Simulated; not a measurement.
**Angle-resolved view of bilayer T-MnO2**

Aim: the bands that angle-resolved photoemission would see on bilayer T-MnO2, and the vacuum level.

Main program and level: unnamed code; DFT, LDA+U, plane-wave PAW, default files, scalar-relativistic.

## (1) The structure

It takes space group R-3m (No. 166, trigonal). The conventional cell has a = 2.857 Å, b = 2.857 Å, c = 13.752 Å, α = 90.00°, β = 90.00°, γ = 120.00°. Nearest to Mn lie 6 O at 1.90 Å. Nearest to O lie 3 Mn at 1.90 Å. Farther neighbours and most contacts between anions are not listed.

## (2) The crystal that the slab is cut from

The crystal itself, as given and without relaxation, is the reference for what the surface changes.

Input file input.yaml:

```yaml
crystal:
  lattice:
    - [1.4284348394, 0.824707239, 4.5839315268]
    - [-1.4284348394, 0.824707239, 4.5839315268]
    - [0.0, -1.6494144781, 4.5839315268]
  atoms:
    - { symbol: Mn, position: [0.0, 0.0, 0.0], spin: 4.0 }
    - { symbol: O, position: [0.73563551, 0.73563551, 0.73563551] }
    - { symbol: O, position: [0.26436449, 0.26436449, 0.26436449] }
magnetization:
  spin_polarized: true
kpoints:
  mp_grid: { grid: [12, 12, 12] }
scf:
  occupations: { method: fermi_dirac, width: 0.02 }
  n_extra_bands: 12
hamiltonian:
  xc: lda
  pseudopotentials: { kind: paw }
  hubbard: [{ species: Mn, l: d, u_eff: 3.9 }]
output:
  forces: true
  stress: true
  efg: { contact_densities: true }
  dos:
    projected: true
    de: 0.05
    e_range: [-30, 12]
    nscf_kmesh: { grid: [16, 16, 16] }
```

Launch:

```
> dft run input.yaml --threads 4 --pin off --max-ram 12288MiB --backend cpu --events-out ev --progress --plain --runs-dir out
```

Numbers of over 12 decimals in the logs are rounded to 6 here.

Output:

```text
basis.fft_grid_basis auto: the FFT boxes are laid along the combinations [[1, 0, -1], [0, 1, -1], [0, 0, 1]] of the cell's own vectors, 2.857, 2.857 and 4.872 Å long. The dense box has 20×20×36 points. Along the cell's own vectors, as sized, it would have 36×36×36, 3.24 times as many. Of the 12 symmetry operations that the crystal satisfies within crystal.symmetry.tolerance (time reversal apart; of a slab, those that [...]
Mn: projections on atomic orbitals take those of the free atom [Ne] 3s2 3p6 3d5 4s2, of charge +0.00 (hamiltonian.pseudopotentials.projection_atoms); the dataset's partial waves leave at most 9.0e-7 of an orbital's norm unspanned inside its sphere
O: projections on atomic orbitals take those of the free atom [He] 2s2 2p4, of charge +0.00 (hamiltonian.pseudopotentials.projection_atoms); the dataset's partial waves leave at most 1.9e-8 of an orbital's norm unspanned inside its sphere
scf.n_extra_bands = 12 over 14 filled bands (N_el = 27.0): the run solves 26 bands
Engine: dft, aarch64-unknown-linux-gnu
Pseudopotentials: kind: paw
Pseudopotential: Mn, paw, valence charge 15, recommended cutoff 420 eV (normal), Mn.paw
Pseudopotential: O, paw, valence charge 6, recommended cutoff 420 eV (normal), O.paw
Functional definition: SPW92
  exchange = slater_x
  correlation = pw_c
Crystal: 3 atoms, lattice volume = 32.400 Å³
Basis set: ecut = 420 eV, 651 PW (Γ), FFT grids on a1−a3, a2−a3, a3
Bands: 26, of which v1, the nominal top of the filled ones, is band 14 counted from 1 (13 counted from 0)
Symmetry: 12 space group operations
Space group: R-3m (ITA 166), of the structure as read, at distance tolerance 3.2e-5 Å
Magnetic group: BNS 166.97 (UNI 1327), of the structure as read, at distance tolerance 3.2e-5 Å
k-points: 189 of 1728
Non-local potential: Mn, projectors of the file, l = 0: 3, l = 1: 2, l = 2: 3, l = 3: 1
Non-local potential: O, projectors of the file, l = 0: 2, l = 1: 2, l = 2: 1
PAW form: soft (Blöchl's): semilocal exchange-correlation on the pseudo side does not see the compensation charge
PAW frozen core: Mn, regenerated for the run's functional, and the local potential with it (the file was generated under x = pbe(κ = 0.804, μ = 0.219515), c = pbe(β = 0.066725))
PAW frozen core: O, regenerated for the run's functional, and the local potential with it (the file was generated under x = pbe(κ = 0.804, μ = 0.219515), c = pbe(β = 0.066725))
PAW one-centre angular grid: Mn, 590 points (default); XC on 64 Gauss nodes
PAW one-centre angular grid: O, 110 points (default); XC on 64 Gauss nodes
Initial density: superposition of atomic densities (chi_scale 0.1, normalization cell, long waves kept (reshape's long-wave potential 0.12 eV rms))
Starting moments: Σ|m| = 4 μB on 1 of 3 sites
Initial wavefunctions: pseudopotential atomic-orbital guess
Functional: x = slater, c = lda
SCF iter   1: F=—  HF=-4950.121646 eV  |F-HF|=—  |Δ(HF+E_count)|=         —  Δρ=1.20e-1 (↑1.01e-1 ↓1.20e-1)  dr2=1.66e1  dr2_m=2.82e-1  M=3.010 μB ∫|m|=3.582 μB  β_m=0.30  ethr=3.10e-3  ⟨swp⟩=5.4  Hψ=42196  notcnv=0  defer=131
preconditioner: auto → none  [metal: Δε(μ)=0.073 eV  Ē_g=20.513 eV  σ=0.020 eV  W_gap=0.50  n_scr=8 (ndim 8)  ℏωp=28.4 eV  f_vac=0.071  D(μ)=0.31/eV (n_scr^D=0)  sad-step TF]
SCF iter   2: F=—  HF=-4948.519437 eV  |F-HF|=—  |Δ(HF+E_count)|=    1.60e0  Δρ=4.59e-2 (↑4.59e-2 ↓3.87e-2)  dr2=9.87e-1  dr2_m=2.96e-1  M=3.000 μB ∫|m|=3.788 μB  β_m=0.30  ethr=3.10e-3  ⟨swp⟩=3.1  Hψ=21839  notcnv=0  defer=2392
SCF iter   3: F=—  HF=-4948.522911 eV  |F-HF|=—  |Δ(HF+E_count)|=   3.47e-3  Δρ=3.55e-2 (↑3.55e-2 ↓2.32e-2)  dr2=2.66e-1  dr2_m=1.64e-1  M=3.000 μB ∫|m|=3.739 μB  β_m=0.30  ethr=3.10e-3  ⟨swp⟩=2.3  Hψ=13305  notcnv=0  defer=2504
SCF iter   4: F=—  HF=-4948.657293 eV  |F-HF|=—  |Δ(HF+E_count)|=   1.34e-1  Δρ=2.24e-2 (↑2.24e-2 ↓1.34e-2)  dr2=2.65e-2  dr2_m=8.23e-2  M=3.000 μB ∫|m|=3.700 μB  β_m=0.30  ethr=9.85e-4  ⟨swp⟩=3.0  Hψ=14394  notcnv=0  defer=2505
SCF iter   5: F=—  HF=-4948.761162 eV  |F-HF|=—  |Δ(HF+E_count)|=   1.04e-1  Δρ=1.39e-2 (↑1.39e-2 ↓1.14e-2)  dr2=8.88e-3  dr2_m=4.56e-2  M=3.000 μB ∫|m|=3.662 μB  β_m=0.30  ethr=9.80e-5  ⟨swp⟩=2.7  Hψ=15298  notcnv=0  defer=2492
SCF iter   6: F=—  HF=-4948.805434 eV  |F-HF|=—  |Δ(HF+E_count)|=   4.43e-2  Δρ=1.16e-2 (↑1.16e-2 ↓8.62e-3)  dr2=6.80e-3  dr2_m=2.95e-2  M=3.000 μB ∫|m|=3.625 μB  β_m=0.30  ethr=3.29e-5  ⟨swp⟩=2.0  Hψ=10435  notcnv=0  defer=2491
SCF iter   7: F=—  HF=-4948.830196 eV  |F-HF|=—  |Δ(HF+E_count)|=   2.48e-2  Δρ=8.73e-3 (↑6.54e-3 ↓8.73e-3)  dr2=3.03e-3  dr2_m=1.69e-2  M=3.000 μB ∫|m|=3.597 μB  β_m=0.30  ethr=2.52e-5  ⟨swp⟩=2.6  Hψ=12750  notcnv=0  defer=2490
SCF iter   8: F=—  HF=-4948.844344 eV  |F-HF|=—  |Δ(HF+E_count)|=   1.41e-2  Δρ=7.76e-3 (↑7.76e-3 ↓5.92e-3)  dr2=1.50e-3  dr2_m=1.38e-2  M=3.000 μB ∫|m|=3.568 μB  β_m=0.30  ethr=1.12e-5  ⟨swp⟩=2.4  Hψ=12963  notcnv=0  defer=2490
SCF iter   9: F=—  HF=-4948.853438 eV  |F-HF|=—  |Δ(HF+E_count)|=   9.09e-3  Δρ=6.22e-3 (↑6.22e-3 ↓5.24e-3)  dr2=3.78e-4  dr2_m=9.74e-3  M=3.000 μB ∫|m|=3.545 μB  β_m=0.30  ethr=5.57e-6  ⟨swp⟩=2.1  Hψ=10993  notcnv=0  defer=2490
SCF iter  10: F=—  HF=-4948.859123 eV  |F-HF|=—  |Δ(HF+E_count)|=   5.69e-3  Δρ=5.10e-3 (↑5.10e-3 ↓4.67e-3)  dr2=5.93e-5  dr2_m=7.08e-3  M=3.000 μB ∫|m|=3.525 μB  β_m=0.30  ethr=1.40e-6  ⟨swp⟩=1.6  Hψ=10951  notcnv=0  defer=2490
Mixer restart at iter 10: flushing history
spin-set hold released at iteration 10 (site moments contracting): the magnetisation degrees of freedom join the quasi-Newton model from the next iteration; the mixer history was flushed
SCF iter  11: F=—  HF=-4948.862791 eV  |F-HF|=—  |Δ(HF+E_count)|=   3.67e-3  Δρ=4.33e-3 (↑4.33e-3 ↓4.10e-3)  dr2=1.51e-5  dr2_m=5.28e-3  M=3.000 μB ∫|m|=3.508 μB  β_m=0.45  ethr=2.20e-7  ⟨swp⟩=2.1  Hψ=13871  notcnv=0  defer=2490
SCF iter  12: F=—  HF=-4948.869778 eV  |F-HF|=—  |Δ(HF+E_count)|=   6.99e-3  Δρ=3.18e-3 (↑3.18e-3 ↓9.89e-4)  dr2=1.46e-3  dr2_m=1.28e-3  M=3.000 μB ∫|m|=3.447 μB  β_m=0.61  ethr=5.58e-8  ⟨swp⟩=3.0  Hψ=16962  notcnv=0  defer=2490
SCF iter  13: F=—  HF=-4948.871253 eV  |F-HF|=—  |Δ(HF+E_count)|=   1.48e-3  Δρ=2.48e-3 (↑1.83e-3 ↓2.48e-3)  dr2=5.13e-3  dr2_m=1.92e-4  M=3.000 μB ∫|m|=3.412 μB  β_m=0.49  ethr=5.58e-8  ⟨swp⟩=3.6  Hψ=20501  notcnv=0  defer=2490
SCF iter  14: F=—  HF=-4948.870726 eV  |F-HF|=—  |Δ(HF+E_count)|=   5.27e-4  Δρ=1.05e-3 (↑6.36e-4 ↓1.05e-3)  dr2=7.48e-4  dr2_m=4.80e-5  M=3.000 μB ∫|m|=3.408 μB  β_m=0.75  ethr=5.58e-8  ⟨swp⟩=2.9  Hψ=16736  notcnv=0  defer=2490
SCF iter  15: F=—  HF=-4948.870656 eV  |F-HF|=—  |Δ(HF+E_count)|=   7.01e-5  Δρ=2.07e-4 (↑2.07e-4 ↓1.72e-4)  dr2=3.26e-5  dr2_m=2.33e-6  M=3.000 μB ∫|m|=3.405 μB  β_m=0.61  ethr=5.58e-8  ⟨swp⟩=2.4  Hψ=13787  notcnv=0  defer=2490
SCF iter  16: F=—  HF=-4948.870651 eV  |F-HF|=—  |Δ(HF+E_count)|=   4.89e-6  Δρ=2.78e-5 (↑2.68e-5 ↓2.78e-5)  dr2=3.45e-7  dr2_m=1.33e-7  M=3.000 μB ∫|m|=3.405 μB  β_m=0.81  ethr=5.58e-8  ⟨swp⟩=2.2  Hψ=11526  notcnv=0  defer=2490
SCF iter  17: F=-4948.870651 eV  HF=-4948.870651 eV  |F-HF|=3.87e-9  |Δ(HF+E_count)|=   3.19e-8  Δρ=5.48e-6 (↑5.48e-6 ↓4.12e-6)  dr2=7.38e-10  dr2_m=6.64e-9  M=3.000 μB ∫|m|=3.404 μB  ethr=3.70e-10  ⟨swp⟩=8.4  Hψ=52197  notcnv=0
SCF 1 converged in 17 iterations: F = -4948.870651 eV  dr2 = 7.38e-10
  greatest PAW one-centre occupation: 1.001 electrons in one spin orbital (limit 2), on the Mn atom at site 0 (counted from 0), in its partial waves of l = 1
NSCF: frozen V_eff on 417 k-points
SCF converged after 17 iterations
Magnetization: 3.0000 μB (15.0000 up, 12.0000 down)
Absolute magnetization: 3.4060 μB (∫|ρ↑−ρ↓|, with the PAW one-centre terms)
Spin contamination: 0.1145 ħ² per cell (⟨S²⟩ above its minimum at these occupations)
Per-site moments (μB) at R_I (Å): [(2.739863, 0.784847), (-0.084940, 0.784847), (-0.084940, 0.784847)]
Free energy (F): -4948.870651 eV
Harris-Foulkes:  -4948.870651 eV  (|F-HF|=3.87e-9)
Internal energy: -4948.870651 eV  (E = F + TS)
E sigma→0 (E₀):  -4948.870651 eV
Fermi energy:    7.959015 eV
--- Per-component energies (eV) ---
  E_band       = -372.634161
  E_kinetic    = 646.542324
  E_local      = -3543.590455  (includes V_loc(G=0)·N_el)
  E_nonlocal   = 341.529129
  E_hartree    = 1439.784160
  E_xc         = -257.003648
  E_vxc        = -330.591862  (∫ρ·V_xc dr)
  E_hubbard    = 2.427398  (on-site DFT+U / exact-exchange correction)
  E_vhub       = -4.994672  (the Hubbard potential's part of the band-sum identity)
  E_paw        = -1530.644289  (= ΣΔE_a)
  E_vpaw       = -361.101027  (= ΣTr[D̂ρ^β])
  E_aug_tail   = 0.004912  (compensation charges beyond the density's cutoff)
  E_ewald      = -2048.497981
  E_core_change = 0.577796  (= ΣΔE_core)
  E_smearing   = -0.000000  (= −TS)
  E_closure    = 0.000000  (closes the sum)
  Σ components = -4948.870651   (vs F -4948.870651, Δ=0.00e0)
--- Forces (eV/Å), atoms counted from 1 ---
  atom   1  Mn    -0.00000000     0.00000000     0.00000000
  atom   2  O      0.00000000     0.00000000    -0.30063464
  atom   3  O      0.00000000    -0.00000000     0.30063464
  max |Σ_I F_I| component: 1.11e-16 eV/Å
--- Stress (GPa, compression-positive) ---
       -3.014336       0.000000       0.000000
       -0.000000      -3.014336       0.000000
       -0.000000       0.000000      -4.012231
  P = ⅓ Tr σ = -3.3470 GPa (-33.470 kbar)
--- PAW observables at the nuclei: V_zz in 10²¹ V/m², potentials from the cell's mean, atoms counted from 1 ---
  atom   1  Mn V_zz =    +1.702614   η = 0.0000   by run symmetry: allowed
            electrostatic potential = -3025.503638 V   contact ρ = 87286.931156 e/Å³   contact ρ_s (e/Å³): all electrons -0.754385, valence +6.331247
  atom   2  O  V_zz =    -3.037176   η = 0.0000   by run symmetry: allowed
            electrostatic potential = -622.135623 V   contact ρ = 2126.933340 e/Å³   contact ρ_s (e/Å³): all electrons +0.277828, valence +0.098470
  atom   3  O  V_zz =    -3.037176   η = 0.0000   by run symmetry: allowed
            electrostatic potential = -622.135623 V   contact ρ = 2126.933340 e/Å³   contact ρ_s (e/Å³): all electrons +0.277828, valence +0.098470
--- Band table (eV; the first three rows and the last of 378) ---
  k-point 0 ↑: bands = [... 10 lower, 3.4377, 6.3668, 6.3874, 6.3874, 6.6973, 10.2763, 10.2763, 14.6477, ... 8 higher]
  k-point 1 ↑: bands = [... 10 lower, 3.3500, 6.0036, 6.4262, 6.5093, 6.8055, 10.0359, 10.2195, 14.9750, ... 8 higher]
  k-point 2 ↑: bands = [... 10 lower, 3.0768, 5.5521, 6.4506, 6.4666, 6.9724, 9.4817, 10.0965, 15.8324, ... 8 higher]
  k-point 188 ↓: bands = [... 10 lower, 6.2333, 6.2333, 9.5874, 9.5874, 11.0296, 12.3355, 12.3355, 16.9684, ... 8 higher]
Occupation matrices written to <dir>
```

Wall time 17 s (4 threads of Arm Neoverse V1, shared host); peak memory 0.65 GiB; 60 s of CPU time.

This step gave:

* free energy: -4948.8707 eV
* Fermi energy: 7.959 eV
* magnetization: 3.000 μB
* absolute magnetization: 3.406 μB
* site moments: 2.740, -0.08494, -0.08494 μB
* symmetry operations: 12
* pressure: -3.347 GPa
* gap on the k-mesh: 1.836 eV
* zero of energy: valence-band maximum
* share of occupied states in no projected shell: 0.006 of the occupied states in the window

The DOS has structure finer than the step of the table below, so its rows give means over 1 eV, whole bins alone (the curve runs from -20.2 to 12.8 eV). Peaks (eV: height): total -16.8: 6.42, 2.9: 4.93, 3.3: 5.29, 3.5: 4.95; O 2p -4.5: 2.60, -2.2: 2.64, -1.4: 2.73, -0.7: 3.39; Mn 3d 2.9: 3.35, 3.3: 4.85, 3.5: 4.23, 4.7: 2.24; O 2s -16.8: 5.76; Mn 4s -18.5: 0.185, -4.5: 0.0933, -2.1: 0.0400, 11.2: 0.197.

* holds the states left over by the projection beside any projected weight of its own. The DOS by E, zero at the valence-band maximum; means over each step; values in states/eV/cell:

| E (eV) | total | O 2p | Mn 3d | O 2s | Mn 4s | Mn 4p* |
| --- | --- | --- | --- | --- | --- | --- |
| -19 | 0.0555 | 0.00166 | 7.3e-4 | 0.0338 | 0.0192 | 6.5e-5 |
| -18 | 0.700 | 0.0232 | 0.0103 | 0.494 | 0.167 | 0.00430 |
| -17 | 2.80 | 0.0462 | 0.218 | 2.43 | 0.0762 | 0.0169 |
| -16 | 0.447 | 0.00124 | 0.0244 | 0.418 | 2.0e-4 | 0.00215 |
| -15 | 0 | 0 | 0 | 0 | 0 | 0 |
| -14 | 0 | 0 | 0 | 0 | 0 | 0 |
| -13 | 0 | 0 | 0 | 0 | 0 | 0 |
| -12 | 0 | 0 | 0 | 0 | 0 | 0 |
| -11 | 0 | 0 | 0 | 0 | 0 | 0 |
| -10 | 0 | 0 | 0 | 0 | 0 | 0 |
| -9 | 0 | 0 | 0 | 0 | 0 | 0 |
| -8 | 0 | 0 | 0 | 0 | 0 | 0 |
| -7 | 0.595 | 0.223 | 0.352 | 0.00803 | 0.00828 | 0.00357 |
| -6 | 1.09 | 0.406 | 0.653 | 0.0161 | 0.00603 | 0.00647 |
| -5 | 2.10 | 1.11 | 0.913 | 0.0262 | 0.0386 | 0.0144 |
| -4 | 3.43 | 1.90 | 1.39 | 0.0718 | 0.0396 | 0.0329 |
| -3 | 1.72 | 1.09 | 0.555 | 0.0319 | 0.0216 | 0.0172 |
| -2 | 2.48 | 1.80 | 0.559 | 0.0563 | 0.0305 | 0.0312 |
| -1 | 2.93 | 2.40 | 0.438 | 0.0375 | 0.00748 | 0.0391 |
| 0 | 0.652 | 0.563 | 0.0761 | 0.00558 | 0.00111 | 0.00664 |
| 1 | 0 | 0 | 0 | 0 | 0 | 0 |
| 2 | 0.902 | 0.450 | 0.395 | 0.0435 | 8.4e-4 | 0.0121 |
| 3 | 3.24 | 0.816 | 2.36 | 0.0261 | 0.00909 | 0.0216 |
| 4 | 1.04 | 0.171 | 0.840 | 0.0126 | 0.00423 | 0.00804 |
| 5 | 1.82 | 0.587 | 1.16 | 0.0581 | 0.00168 | 0.0193 |
| 6 | 0 | 0 | 0 | 0 | 0 | 0 |
| 7 | 0 | 0 | 0 | 0 | 0 | 0 |
| 8 | 0.0398 | 0.00167 | 4.1e-5 | 0.0124 | 0.0234 | 0.00226 |
| 9 | 0.144 | 0.0103 | 4.8e-4 | 0.0336 | 0.0804 | 0.0188 |
| 10 | 0.297 | 0.0217 | 0.00162 | 0.0397 | 0.136 | 0.0984 |
| 11 | 0.624 | 0.0301 | 0.00365 | 0.0360 | 0.188 | 0.366 |
| 12 | 0.876 | 0.0296 | 0.00365 | 0.0240 | 0.180 | 0.639 |

Maxima picked by a test of local sharpness, so broad peaks and shoulders can be missing; peaks within 0.45 eV of a curve's cut are left out. Valence peaks, by row, the first 40 of 43 rows:

| photon energy (eV) | binding energy (eV) | height (% of the maximum within 13 eV) | main shell | its share (%) |
| --- | --- | --- | --- | --- |
| 21.2 | 6.428 | 24.75 | O 2p | 59.31 |
| 21.2 | 4.428 | 87.79 | O 2p | 75.76 |
| 21.2 | 4.028 | 89.84 | O 2p | 76.34 |
| 21.2 | 3.528 | 72.08 | O 2p | 80.37 |
| 21.2 | 2.178 | 89.86 | O 2p | 88.39 |
| 21.2 | 1.328 | 91.39 | O 2p | 91.55 |
| 21.2 | 0.6777 | 100 | O 2p | 93.76 |
| 100 | 16.68 | 46.06 | O 2s | 79.24 |
| 100 | 6.428 | 37.59 | Mn 3d | 79.35 |
| 100 | 5.078 | 56.62 | Mn 3d | 68.21 |
| 100 | 4.428 | 97.6 | Mn 3d | 64.41 |
| 100 | 3.978 | 100 | Mn 3d | 64.56 |
| 100 | 2.178 | 72.22 | O 2p | 55.85 |
| 100 | 1.328 | 66.21 | O 2p | 64.16 |
| 100 | 0.7277 | 67.42 | O 2p | 70.05 |
| 100 | 0.1277 | 23.8 | O 2p | 71.16 |
| 1254 | 16.68 | 302.5 | O 2s | 96.29 |
| 1254 | 6.428 | 38.66 | Mn 3d | 81.95 |
| 1254 | 5.078 | 55.56 | Mn 3d | 73.83 |
| 1254 | 4.428 | 95.62 | Mn 3d | 69.82 |
| 1254 | 3.978 | 100 | Mn 3d | 68.56 |
| 1254 | 2.128 | 66.43 | Mn 3d | 48.82 |
| 1254 | 1.328 | 57.19 | O 2p | 42.96 |
| 1254 | 0.7777 | 52.74 | O 2p | 50.28 |
| 1254 | 0.1277 | 18.65 | O 2p | 52.53 |
| 1487 | 16.68 | 349.7 | O 2s | 96.75 |
| 1487 | 6.428 | 38.22 | Mn 3d | 80.69 |
| 1487 | 5.078 | 55.23 | Mn 3d | 72.32 |
| 1487 | 4.428 | 95.4 | Mn 3d | 68.14 |
| 1487 | 3.978 | 100 | Mn 3d | 66.76 |
| 1487 | 2.128 | 67.22 | Mn 3d | 46.97 |
| 1487 | 1.328 | 57.65 | O 2p | 42.04 |
| 1487 | 0.7777 | 52.53 | O 2p | 49.79 |
| 1487 | 0.1277 | 18.64 | O 2p | 51.85 |
| 9252 | 16.68 | 1228 | O 2s | 98.09 |
| 9252 | 6.478 | 28 | Mn 3d | 43.27 |
| 9252 | 4.428 | 98.18 | Mn 4s | 32.06 |
| 9252 | 3.978 | 100 | O 2s | 41.73 |
| 9252 | 3.578 | 83.45 | O 2s | 48.7 |
| 9252 | 2.078 | 86.43 | O 2s | 46.04 |

The spectra weight each projected shell by its atomic cross section (Dirac–Hartree–Slater) and angular factor, for unpolarised light with the analyser at 54.7° from the beam. Broadening, on top of any smearing of the DOS itself: a Gaussian of 0.15 eV and a Lorentzian of 0.05 eV plus 0.03 times the binding energy (full widths), Fermi edge at 20 K. Curves are cut 10 eV under the photon energy, above any shell that the free atom's threshold puts out of reach, or at the lower edge of the window: 11.2 eV at 21.2 eV, 20.2 eV at 100 eV, 20.2 eV at 1253.6 eV, 20.2 eV at 1486.7 eV and 20.2 eV at 9251.7 eV. Dipole terms alone, which is rough above 3 keV; no background, satellites or final-state effects.

How the area divides among the shells (%):

| shell | 21.2 eV | 100 eV | 1253.6 eV | 1486.7 eV | 9251.7 eV |
| --- | --- | --- | --- | --- | --- |
| Mn 4s | 0.0 | 0.1 | 1.8 | 2.2 | 9.9 |
| Mn 3d | 18.1 | 49.9 | 29.3 | 26.3 | 4.0 |
| O 2s | 0.0 | 12.8 | 56.7 | 60.5 | 83.4 |
| O 2p | 81.9 | 37.1 | 11.9 | 10.8 | 2.5 |

At this lattice the functional leaves a pressure of -3.3 GPa, which narrows the bands against the functional's own equilibrium.

[end of part 1 of 3]

[Logs are printed without paths, hosts, clocks, repeated set-up lines and the standing remarks that a program may print on its own settings, such as how far it seeks lower states.]

[Hosts, paths, dates, database ids (printed as entryN), source tags and the programs' standing remarks are cut or masked in the printed files.]

[Maps of the electrostatic potential energy from the program leave out the sawtooth potential of an applied field or a dipole correction, so their vacuum need not be flat; work functions include it.]
